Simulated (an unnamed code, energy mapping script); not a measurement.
## NaNiO2: J from the energies of magnetic orders

Aim: the exchange couplings of NaNiO2 from the energies of a few collinear orders, and the ordering temperature that they give.

Main program and level: unnamed code; PBE with U = 6 eV on Ni d, ortho-atomic projectors; plane waves, U on orthogonalised atomic orbitals unless named otherwise, collinear spin, no spin–orbit coupling.

**1. Starting point**

Symmetry: C2/m, No. 12, monoclinic system. The conventional cell has a = 5.330 Å, b = 2.860 Å, c = 5.590 Å, α = 90.00°, β = 110.50°, γ = 90.00°. Nearest to Na lie 6 O at 2.29 to 2.34 Å. Nearest to Ni lie 6 O at 1.95 to 2.17 Å. Nearest to O lie 3 Ni at 1.95 to 2.17 Å and 3 Na at 2.29 to 2.34 Å. Farther neighbours and most contacts between anions are not listed.

A Hubbard U penalises fractional filling of the shell. It raises the cost of virtual hops to the neighbours, so couplings that rest on such hops usually weaken.

**2. Which atoms carry moments**

One run in the crystal's own cell, under PBE with U = 5.7 eV on Ni d, ortho-atomic projectors, shows which elements keep a moment. Transition or f elements with 0.3 μB or more enter the spin model; moments induced on other atoms do not.

Input file input.yaml:

```yaml
crystal:
  lattice:
    - [2.665, -1.43, 0.0]
    - [2.665, 1.43, 0.0]
    - [-1.957659261, 0.0, 5.235997538]
  atoms:
    - { symbol: Na, position: [0.5, 0.5, 0.5] }
    - { symbol: Ni, position: [0.0, 0.0, 0.0], spin: 2.0 }
    - { symbol: O, position: [0.278, 0.278, 0.795] }
    - { symbol: O, position: [0.722, 0.722, 0.205] }
magnetization:
  spin_polarized: true
kpoints:
  mp_grid: { grid: [10, 10, 5] }
hamiltonian:
  xc: pbe
  hubbard:
    sites: [{ species: Ni, l: d, u_eff: 5.7 }]
    projectors: ortho-atomic
scf:
  occupations: { method: fermi_dirac, width: 0.05 }
output:
  eigenvalues: true
```

Started as:

```
dft run input.yaml --threads 4 --pin off --max-ram 8192MiB --backend cpu --events-out ev --progress --plain --runs-dir out
```

Numbers of over 12 decimals in the logs are rounded to 6 here.

The program printed:

```text
Engine: dft, aarch64-unknown-linux-gnu
Pseudopotentials: kind: paw
Pseudopotential: Na, paw, valence charge 9, recommended cutoff 420 eV (normal), Na.paw
Pseudopotential: Ni, paw, valence charge 18, recommended cutoff 420 eV (normal), Ni.paw
Pseudopotential: O, paw, valence charge 6, recommended cutoff 420 eV (normal), O.paw
Functional definition: PBE
  parameter kappa = 0.804
  parameter beta = 0.066725
  exchange = pbe_x(kappa = kappa, mu = beta*pi^2/3)
  correlation = pbe_c(beta = beta)
Crystal: 4 atoms, lattice volume = 39.908 Å³
Basis set: ecut = 420 eV, 775 PW (Γ)
Bands: 25, of which v1, the nominal top of the filled ones, is band 20 counted from 1 (19 counted from 0)
Symmetry: 4 space group operations
Space group: C2/m (ITA 12), of the structure as read, at distance tolerance 3.4e-5 Å
Magnetic group: BNS 12.58 (UNI 65), of the structure as read, at distance tolerance 3.4e-5 Å
k-points: 141 of 500
Non-local potential: Na, projectors of the file, l = 0: 3, l = 1: 2, l = 2: 1
Non-local potential: Ni, projectors of the file, l = 0: 3, l = 1: 2, l = 2: 3, l = 3: 1
Non-local potential: O, projectors of the file, l = 0: 2, l = 1: 2, l = 2: 1
PAW form: soft (Blöchl's): semilocal exchange-correlation on the pseudo side does not see the compensation charge
PAW one-centre angular grid: Na, 110 points (default); XC on 64 Gauss nodes
PAW one-centre angular grid: Ni, 590 points (default); XC on 64 Gauss nodes
PAW one-centre angular grid: O, 110 points (default); XC on 64 Gauss nodes
Initial density: superposition of atomic densities (chi_scale 0.1, normalization cell, long waves kept (reshape's long-wave potential 0.10 eV rms))
Starting moments: Σ|m| = 2 μB on 1 of 4 sites
Initial wavefunctions: pseudopotential atomic-orbital guess
Functional: x = pbe(κ = 0.804, μ = 0.219515), c = pbe(β = 0.066725)
SCF iter   1: F=—  HF=-8460.419929 eV  |F-HF|=—  |Δ(HF+E_count)|=         —  Δρ=2.59e-1 (↑7.40e-2 ↓2.59e-1)  dr2=3.01e1  dr2_m=3.98e0  M=0.892 μB ∫|m|=0.904 μB  β_m=0.30  ethr=3.10e-3  ⟨swp⟩=5.3  Hψ=27244  notcnv=0
preconditioner: auto → Kerker (q_TF=auto, 2.718 Å⁻¹)  [metal: Δε(μ)=0.006 eV  Ē_g=17.940 eV  σ=0.050 eV  W_gap=0.03  n_scr=16 (ndim 8)  ℏωp=31.7 eV  f_vac=0.000  D(μ)=2.52/eV (n_scr^D=28)]
spin=Collinear: Kerker preconditioning applied to the charge; magnetization (m = ρ↑ − ρ↓) channel mixes plain (no charge-response kernel on spin).
SCF iter   2: F=—  HF=-8457.337246 eV  |F-HF|=—  |Δ(HF+E_count)|=    3.08e0  Δρ=6.06e-2 (↑6.06e-2 ↓5.29e-2)  dr2=2.02e0  dr2_m=2.32e-1  M=1.332 μB ∫|m|=1.408 μB  β_m=0.30  ethr=3.10e-3  ⟨swp⟩=3.2  Hψ=18105  notcnv=0  defer=28
[...]
SCF iter  21: F=-8458.405072 eV  HF=-8458.405072 eV  |F-HF|=7.99e-10  |Δ(HF+E_count)|=   3.86e-8  Δρ=5.08e-6 (↑1.48e-6 ↓5.08e-6)  dr2=1.53e-8  dr2_m=2.03e-9  M=1.000 μB ∫|m|=1.506 μB  β_m=1.00  ethr=2.56e-10  ⟨swp⟩=4.9  Hψ=17151  notcnv=0
SCF iter  22: F=-8458.405072 eV  HF=-8458.405072 eV  |F-HF|=3.36e-9  |Δ(HF+E_count)|=   4.78e-8  Δρ=2.56e-6 (↑1.31e-6 ↓2.56e-6)  dr2=1.57e-9  dr2_m=6.49e-10  M=1.000 μB ∫|m|=1.506 μB  ethr=3.91e-11  ⟨swp⟩=1.5  Hψ=19150  notcnv=0
SCF 1 converged in 22 iterations: F = -8458.405072 eV  dr2 = 1.57e-9
[...]
Symmetry: 2 space group operations
k-points: 252 of 500
[...]
Starting moments: Σ|m| = 2 μB on 1 of 4 sites; this step starts from the density that it was given
[...]
spin=Collinear: Kerker preconditioning applied to the charge; magnetization (m = ρ↑ − ρ↓) channel mixes plain (no charge-response kernel on spin).
an SCF along what the orbitals of the run's state read of its open shells (or to have them read: on a GPU, or by another smearing), with 2 of the crystal's symmetry operations given up (252 k-points in place of 141), reached no lower state that the run goes on to. This is no proof of a minimum
SCF converged after 22 iterations
an eigenvalue changed by more than its tolerance at an iteration that met the thresholds in force, so the SCF went on 1 time: the last check found none over its tolerance
Magnetization: 1.0000 μB (20.0000 up, 19.0000 down)
Absolute magnetization: 1.5126 μB (∫|ρ↑−ρ↓|, with the PAW one-centre terms)
Spin contamination: 0.1591 ħ² per cell (⟨S²⟩ above its minimum at these occupations)
Per-site moments (μB) at R_I (Å): [(0.000868513, 0.945011), (1.148352, 0.805007), (-0.090553, 0.805007), (-0.090553, 0.805007)]
Free energy (F): -8458.405072 eV
Harris-Foulkes:  -8458.405072 eV  (|F-HF|=3.36e-9)
Internal energy: -8458.401951 eV  (E = F + TS)
E sigma→0 (E₀):  -8458.403511 eV
Entropy (-TS):   -0.003121 eV (-0.780 meV/atom)
Fermi energy:    8.985166 eV
--- Per-component energies (eV) ---
  E_band       = -608.984668
  E_kinetic    = 746.517933
  E_local      = -6196.095734  (includes V_loc(G=0)·N_el)
  E_nonlocal   = 846.190348
  E_hartree    = 2493.857528
  E_xc         = -270.576800
  E_vxc        = -346.710004  (∫ρ·V_xc dr)
  E_hubbard    = 1.749135  (on-site DFT+U / exact-exchange correction)
  E_vhub       = -20.090428  (the Hubbard potential's part of the band-sum identity)
  E_paw        = -2204.228392  (= ΣΔE_a)
  E_vpaw       = -626.517618  (= ΣTr[D̂ρ^β])
  E_aug_tail   = 0.005140  (compensation charges beyond the density's cutoff)
  E_ewald      = -3875.821109
  E_smearing   = -0.003121  (= −TS)
  E_closure    = -0.000000  (closes the sum)
  Σ components = -8458.405072   (vs F -8458.405072, Δ=0.00e0)
--- Band table (eV; the first three rows and the last of 282) ---
  k-point 0 ↑: bands = [... 16 lower, 7.7237, 7.9117, 8.0094, 8.9774, 9.9483, 13.3817, 17.1830, 19.4071, ... 1 higher]
  k-point 1 ↑: bands = [... 16 lower, 7.4073, 7.8870, 7.9722, 9.0069, 9.9720, 13.8736, 16.9572, 19.2819, ... 1 higher]
  k-point 2 ↑: bands = [... 16 lower, 6.8303, 7.8481, 7.9240, 9.0500, 10.0091, 14.9907, 16.1747, 19.1461, ... 1 higher]
  k-point 140 ↓: bands = [... 16 lower, 6.5442, 6.8004, 7.1898, 11.6210, 11.8543, 18.1521, 19.0263, 19.6534, ... 1 higher]
Occupation matrices written to <dir>
```

Elapsed: 11 s, on 4 threads of Arm Neoverse V2, shared host; peak memory 1.1 GiB; 41 s of CPU time.

The column dr2 measures how far the density is from self-consistency, as an energy; F and HF (Harris–Foulkes) agree once it is small.

Spin moment in the sphere by atom:

| atom | spin moment in the sphere (μB) |
| --- | --- |
| Na1 | 0.00 |
| Ni2 | 1.15 |
| O3 | -0.09 |
| O4 | -0.09 |

The run ends ferromagnetic; Ni carries the moments.

**3. A run to fix the orbital filling**

A corrected shell can settle in several orbital fillings. One parallel run, with an occupation width a fifth wider than the orders use, therefore is to supply the occupation matrices. All orders start from them.

input.yaml, the sections that differ from step 2:

```yaml
kpoints:
  mp_grid: { grid: [11, 11, 5] }
hamiltonian:
  xc: pbe
  hubbard:
    sites: [{ species: Ni, l: d, u_eff: 6.0 }]
    projectors: ortho-atomic
scf:
  occupations: { method: fermi_dirac, width: 0.06 }
# crystal, magnetization, output: as in step 2
```

The program printed:

```text
[...]
Crystal: 4 atoms, lattice volume = 39.908 Å³
Basis set: ecut = 420 eV, 775 PW (Γ)
Bands: 25, of which v1, the nominal top of the filled ones, is band 20 counted from 1 (19 counted from 0)
Symmetry: 4 space group operations
[...]
k-points: 168 of 605
[...]
Starting moments: Σ|m| = 2 μB on 1 of 4 sites
[...]
SCF iter   1: F=—  HF=-8460.278794 eV  |F-HF|=—  |Δ(HF+E_count)|=         —  Δρ=2.60e-1 (↑7.43e-2 ↓2.60e-1)  dr2=3.04e1  dr2_m=3.99e0  M=0.896 μB ∫|m|=0.909 μB  β_m=0.30  ethr=3.10e-3  ⟨swp⟩=5.4  Hψ=32262  notcnv=0
[...]
SCF iter  21: F=-8458.315637 eV  HF=-8458.315637 eV  |F-HF|=1.46e-8  |Δ(HF+E_count)|=   6.92e-8  Δρ=6.35e-6 (↑2.73e-6 ↓6.35e-6)  dr2=1.03e-8  dr2_m=3.25e-9  M=1.000 μB ∫|m|=1.581 μB  ethr=1.80e-10  ⟨swp⟩=1.0  Hψ=22925  notcnv=0
SCF 1 converged in 21 iterations: F = -8458.315637 eV  dr2 = 1.03e-8
[...]
Symmetry: 2 space group operations
k-points: 303 of 605
[...]
SCF converged after 21 iterations
[...]
Magnetization: 1.0000 μB (20.0000 up, 19.0000 down)
Absolute magnetization: 1.5873 μB (∫|ρ↑−ρ↓|, with the PAW one-centre terms)
[...]
Per-site moments (μB) at R_I (Å): [(0.000753786, 0.945011), (1.191631, 0.805007), (-0.111602, 0.805007), (-0.111602, 0.805007)]
Free energy (F): -8458.315637 eV
[...]
Internal energy: -8458.309454 eV  (E = F + TS)
E sigma→0 (E₀):  -8458.312545 eV
Entropy (-TS):   -0.006183 eV (-1.546 meV/atom)
Fermi energy:    8.939435 eV
[...]
--- Band table (eV; the first three rows and the last of 336) ---
  k-point 0 ↑: bands = [... 16 lower, 7.7452, 7.9346, 8.0308, 8.9663, 9.9020, 13.3847, 17.1805, 19.4154, ... 1 higher]
  k-point 1 ↑: bands = [... 16 lower, 7.4223, 7.9099, 7.9941, 8.9960, 9.9261, 13.8776, 16.9572, 19.2867, ... 1 higher]
  k-point 2 ↑: bands = [... 16 lower, 6.8170, 7.8709, 7.9461, 9.0394, 9.9637, 14.9957, 16.1789, 19.1455, ... 1 higher]
  k-point 167 ↓: bands = [... 16 lower, 6.5777, 6.8933, 7.1380, 11.6366, 11.9966, 18.3070, 19.1531, 19.8270, ... 1 higher]
Occupation matrices written to <dir>
```

It took 13 s on 4 threads; peak memory 1.2 GiB; 49 s of CPU time.

This step gave:

| Item | Value |
| --- | --- |
| final state | ferromagnetic |
| electrons in the corrected shells | 8.271 e |
| largest moment | 1.192 μB |

**4. Run 1 (parallel; cell A, 8 atoms)**

Each cell gets its own parallel run on the same mesh, so that most of the mesh error cancels in the differences.

Input file input.yaml:

```yaml
crystal:
  lattice:
    - [2.665, -1.43, 0.0]
    - [-2.665, -4.29, 0.0]
    - [-0.707340739, 1.43, -5.235997538]
  atoms:
    - { symbol: Na, position: [0.25, 0.75, 0.5] }
    - { symbol: Na, position: [0.75, 0.25, 0.5] }
    - { symbol: Ni, position: [0.0, 0.0, 0.0], spin: 2.0 }
    - { symbol: Ni, position: [0.5, 0.5, 0.0], spin: 2.0 }
    - { symbol: O, position: [0.622, 0.861, 0.205] }
    - { symbol: O, position: [0.122, 0.361, 0.205] }
    - { symbol: O, position: [0.878, 0.639, 0.795] }
    - { symbol: O, position: [0.378, 0.139, 0.795] }
magnetization:
  spin_polarized: true
kpoints:
  mp_grid: { grid: [9, 6, 5] }
hamiltonian:
  xc: pbe
  hubbard:
    sites:
      - { species: Ni, l: d, u_eff: 6.0 }
      - { site: 2, l: d, u_eff: 6.0, starting_ns: [{ spin: up, occupation_matrix: ni2_major }, { spin: down, occupation_matrix: ni2_minor }] }
      - { site: 3, l: d, u_eff: 6.0, starting_ns: [{ spin: up, occupation_matrix: ni2_major }, { spin: down, occupation_matrix: ni2_minor }] }
    projectors: ortho-atomic
    occupation_matrices:
      ni2_major:
        matrix:
          - [0.998, -0.001, 0.0, 0.0, 0.0]
          - [-0.001, 0.992, 0.0, -0.004, 0.0]
          - [0.0, 0.0, 0.83, 0.0, 0.11]
          - [0.0, -0.004, 0.0, 0.994, 0.0]
          - [0.0, 0.0, 0.11, 0.0, 0.926]
      ni2_minor:
        matrix:
          - [0.995, 0.032, 0.0, 0.026, 0.0]
          - [0.032, 0.513, 0.0, -0.386, 0.0]
          - [0.0, 0.0, 0.559, 0.0, 0.314]
          - [0.026, -0.386, 0.0, 0.69, 0.0]
          - [0.0, 0.0, 0.314, 0.0, 0.773]
scf:
  occupations: { method: fermi_dirac, width: 0.05 }
output:
  eigenvalues: true
  write_density: true
  write_potential: true
  elf: true
  volumetric_format: npy
```

The program printed:

```text
[...]
Crystal: 8 atoms, lattice volume = 79.816 Å³
Basis set: ecut = 420 eV, 1561 PW (Γ)
Bands: 50, of which v1, the nominal top of the filled ones, is band 39 counted from 1 (38 counted from 0)
Symmetry: 4 space group operations
[...]
k-points: 136 of 270
[...]
Starting moments: Σ|m| = 4 μB on 2 of 8 sites
[...]
SCF iter   1: F=—  HF=-16921.053973 eV  |F-HF|=—  |Δ(HF+E_count)|=         —  Δρ=1.93e-1 (↑6.93e-2 ↓1.93e-1)  dr2=3.47e1  dr2_m=4.07e0  M=2.004 μB ∫|m|=2.142 μB  β_m=0.30  ethr=3.10e-3  ⟨swp⟩=5.9  Hψ=46259  notcnv=0  defer=19
[...]
SCF iter  19: F=-16916.629272 eV  HF=-16916.629272 eV  |F-HF|=1.57e-9  |Δ(HF+E_count)|=   3.89e-9  Δρ=1.43e-6 (↑1.43e-6 ↓1.03e-6)  dr2=2.00e-9  dr2_m=6.35e-10  M=2.000 μB ∫|m|=3.156 μB  ethr=8.64e-11  ⟨swp⟩=1.0  Hψ=30073  notcnv=0
SCF 1 converged in 19 iterations: F = -16916.629272 eV  dr2 = 2.00e-9
[...]
SCF converged after 19 iterations
[...]
Magnetization: 2.0000 μB (40.0000 up, 38.0000 down)
Absolute magnetization: 3.1678 μB (∫|ρ↑−ρ↓|, with the PAW one-centre terms)
[...]
Per-site moments (μB) at R_I (Å): [(0.000707422, 0.945011), (0.000707422, 0.945011), (1.188717, 0.805007), (1.188717, 0.805007), (-0.110104, 0.805007), (-0.110104, 0.805007), (-0.110104, 0.805007), (-0.110104, 0.805007)]
Free energy (F): -16916.629272 eV
[...]
Internal energy: -16916.621746 eV  (E = F + TS)
E sigma→0 (E₀):  -16916.625509 eV
Entropy (-TS):   -0.007526 eV (-0.941 meV/atom)
Fermi energy:    8.944413 eV
[...]
--- Specified on-site occupations, and those of the state reported ---
  electrons in the specified blocks: 16.5400 specified, 16.5412 found
  site 3 (l=d) ↑: largest change of an orbital's occupation 0.0021; electrons 4.7400 specified, 4.7388 found; spectral distance 0.0022
[...]
site 3 (l=d) ↓: largest change of an orbital's occupation 0.0009; electrons 3.5300 specified, 3.5318 found; spectral distance 0.0011
[...]
--- Band table (eV; the first three rows and the last of 272) ---
  k-point 0 ↑: bands = [... 35 lower, 7.7451, 7.9338, 8.0300, 8.6423, 8.9649, 9.3962, 9.9048, 13.3848, ... 7 higher]
  k-point 1 ↑: bands = [... 35 lower, 7.4222, 7.9091, 7.9933, 8.6904, 8.9946, 9.4344, 9.9289, 13.8777, ... 7 higher]
  k-point 2 ↑: bands = [... 35 lower, 6.9578, 7.8701, 7.9453, 8.7607, 9.0380, 9.5065, 9.9664, 14.9959, ... 7 higher]
  k-point 135 ↓: bands = [... 35 lower, 6.9820, 7.1251, 7.3204, 11.4761, 11.4779, 11.9579, 11.9776, 17.3809, ... 7 higher]
Occupation matrices written to <dir>
```

Run time: 28 s. Hardware: 4 threads; peak memory 1.1 GiB.

Spin moment in the sphere by atom:

| atom | spin moment in the sphere (μB) |
| --- | --- |
| Na1 | 0.00 |
| Na2 | 0.00 |
| Ni3 | 1.19 |
| Ni4 | 1.19 |
| O5 | -0.11 |
| O6 | -0.11 |
| O7 | -0.11 |
| O8 | -0.11 |

The run ends ferromagnetic.

Spin density in the ab plane at fractional z = 0.000, with atoms of Ni within 0.2 Å of it.

Values in e/Å³, 23 rows by 16 columns, each cell a mean:
```
3.1 2.5 1.0 0.3 0.1 0.0 0.0 0.0 0.0 0.0 0.0 0.0 0.0 0.1 0.7 2.1
0.8 0.6 0.3 0.1 0.0 0.0 0.0 0.0 0.0 0.0 0.0 0.0 0.0 0.1 0.3 0.7
0.1 0.1 0.1 0.0 0.0 0.0 0.0 0.0 0.0 0.0 0.0 0.0 0.0 0.0 0.1 0.2
0.0 0.0 0.0 0.0 0.0 0.0 0.0 0.0 0.0 0.0 0.0 0.0 0.0 0.0 0.0 0.0
0.0 0.0 0.0 0.0 0.0 0.0 0.0 0.0 0.0 0.0 0.0 0.0 0.0 0.0 0.0 0.0
0.0 0.0 0.0 0.0 0.0 0.0 0.0 0.0 0.0 0.0 0.0 0.0 0.0 0.0 0.0 0.0
0.0 0.0 0.0 0.0 0.0 0.0 0.0 0.0 0.0 0.0 0.0 0.0 0.0 0.0 0.0 0.0
0.0 0.0 0.0 0.0 0.0 0.0 0.0 0.0 0.0 0.1 0.0 0.0 0.0 0.0 0.0 0.0
0.0 0.0 0.0 0.0 0.0 0.1 0.1 0.2 0.3 0.3 0.2 0.1 0.0 0.0 0.0 0.0
0.0 0.0 0.0 0.0 0.1 0.2 0.6 1.3 1.6 1.2 0.5 0.1 0.0 0.0 0.0 0.0
0.0 0.0 0.0 0.0 0.1 0.3 1.2 3.1 4.0 2.9 1.0 0.2 0.1 0.0 0.0 0.0
0.0 0.0 0.0 0.0 0.1 0.2 1.1 3.0 4.2 3.2 1.2 0.3 0.1 0.0 0.0 0.0
0.0 0.0 0.0 0.0 0.0 0.1 0.5 1.4 1.9 1.5 0.7 0.2 0.1 0.0 0.0 0.0
0.0 0.0 0.0 0.0 0.0 0.1 0.2 0.4 0.4 0.3 0.2 0.1 0.0 0.0 0.0 0.0
0.0 0.0 0.0 0.0 0.0 0.0 0.1 0.1 0.1 0.0 0.0 0.0 0.0 0.0 0.0 0.0
0.0 0.0 0.0 0.0 0.0 0.0 0.0 0.0 0.0 0.0 0.0 0.0 0.0 0.0 0.0 0.0
0.0 0.0 0.0 0.0 0.0 0.0 0.0 0.0 0.0 0.0 0.0 0.0 0.0 0.0 0.0 0.0
0.0 0.0 0.0 0.0 0.0 0.0 0.0 0.0 0.0 0.0 0.0 0.0 0.0 0.0 0.0 0.0
0.0 0.0 0.0 0.0 0.0 0.0 0.0 0.0 0.0 0.0 0.0 0.0 0.0 0.0 0.0 0.0
0.1 0.1 0.1 0.0 0.0 0.0 0.0 0.0 0.0 0.0 0.0 0.0 0.0 0.0 0.1 0.1
0.7 0.6 0.3 0.1 0.0 0.0 0.0 0.0 0.0 0.0 0.0 0.0 0.0 0.1 0.3 0.5
2.8 2.0 0.7 0.1 0.0 0.0 0.0 0.0 0.0 0.0 0.0 0.0 0.1 0.3 0.9 2.2
4.9 3.6 1.3 0.2 0.1 0.0 0.0 0.0 0.0 0.0 0.0 0.0 0.1 0.3 1.3 3.6
```
Columns run along a (3.0 Å), rows up along b (5.1 Å). Atoms in or near the plane, at fractional coordinates: Ni at (0.00, 0.00), Ni at (0.50, 0.50).

ELF in the ab plane at fractional z = 0.000, with atoms of Ni within 0.2 Å of it. It is the smooth field of the valence electrons, not physical close to the nuclei.

Values, 23 rows by 16 columns, each cell a mean:
```
0.63 0.56 0.43 0.32 0.21 0.12 0.09 0.09 0.10 0.11 0.11 0.14 0.22 0.33 0.45 0.58
0.45 0.41 0.33 0.25 0.15 0.10 0.10 0.14 0.16 0.17 0.14 0.13 0.18 0.27 0.36 0.43
0.30 0.28 0.22 0.16 0.11 0.10 0.14 0.20 0.24 0.23 0.18 0.13 0.13 0.18 0.24 0.29
0.18 0.17 0.14 0.10 0.09 0.10 0.16 0.24 0.28 0.26 0.20 0.13 0.11 0.11 0.14 0.17
0.14 0.13 0.11 0.09 0.08 0.10 0.15 0.21 0.24 0.22 0.18 0.13 0.10 0.10 0.11 0.13
0.19 0.18 0.13 0.09 0.08 0.09 0.12 0.15 0.17 0.16 0.13 0.11 0.10 0.11 0.15 0.18
0.26 0.23 0.16 0.10 0.08 0.09 0.11 0.13 0.13 0.13 0.11 0.09 0.10 0.13 0.19 0.25
0.28 0.23 0.16 0.10 0.09 0.12 0.16 0.20 0.22 0.21 0.17 0.13 0.11 0.13 0.20 0.26
0.21 0.17 0.12 0.09 0.12 0.20 0.27 0.33 0.36 0.35 0.30 0.22 0.15 0.12 0.16 0.21
0.13 0.11 0.09 0.10 0.18 0.28 0.38 0.47 0.53 0.49 0.40 0.30 0.20 0.13 0.12 0.14
0.08 0.08 0.09 0.12 0.22 0.33 0.46 0.60 0.68 0.61 0.47 0.34 0.23 0.14 0.10 0.09
0.08 0.09 0.10 0.14 0.23 0.34 0.47 0.62 0.69 0.61 0.46 0.34 0.22 0.13 0.09 0.08
0.12 0.13 0.12 0.13 0.21 0.31 0.41 0.51 0.55 0.49 0.39 0.29 0.18 0.11 0.09 0.11
0.20 0.20 0.15 0.12 0.16 0.23 0.31 0.36 0.38 0.35 0.28 0.21 0.13 0.09 0.12 0.17
0.27 0.26 0.20 0.13 0.12 0.14 0.19 0.23 0.24 0.22 0.18 0.13 0.09 0.10 0.16 0.23
0.27 0.25 0.20 0.14 0.10 0.09 0.11 0.13 0.14 0.13 0.11 0.09 0.08 0.10 0.16 0.24
0.20 0.19 0.15 0.12 0.10 0.10 0.13 0.15 0.16 0.15 0.12 0.09 0.08 0.09 0.14 0.19
0.14 0.13 0.11 0.10 0.10 0.12 0.17 0.22 0.24 0.21 0.15 0.10 0.08 0.09 0.11 0.13
0.17 0.16 0.14 0.11 0.10 0.14 0.20 0.26 0.28 0.24 0.16 0.10 0.09 0.10 0.13 0.16
0.29 0.28 0.23 0.17 0.13 0.13 0.18 0.24 0.25 0.21 0.14 0.10 0.10 0.15 0.21 0.26
0.43 0.41 0.35 0.26 0.18 0.13 0.14 0.17 0.17 0.14 0.11 0.10 0.15 0.24 0.32 0.39
0.61 0.56 0.44 0.33 0.22 0.14 0.11 0.11 0.10 0.09 0.09 0.11 0.20 0.31 0.42 0.54
0.72 0.64 0.48 0.35 0.23 0.13 0.09 0.08 0.08 0.08 0.09 0.13 0.23 0.34 0.48 0.64
```
Columns run along a (3.0 Å), rows up along b (5.1 Å). Atoms in or near the plane, at fractional coordinates: Ni at (0.00, 0.00), Ni at (0.50, 0.50).

(Continued in part 2 of 2.)

[Logs and program files are shortened in this print: banners, set-up blocks, solver, clock and traceback lines can be left out without a mark of their own.]

[Logs are printed without paths, hosts, clocks, repeated set-up lines and the standing remarks that a program may print on its own settings, such as how far it seeks lower states.]

[Hosts, paths, dates, database ids (printed as entryN), source tags and the programs' standing remarks are cut or masked in the printed files.]

[Where a cell is said to come from a database of computed structures, the database is the Materials Project.]
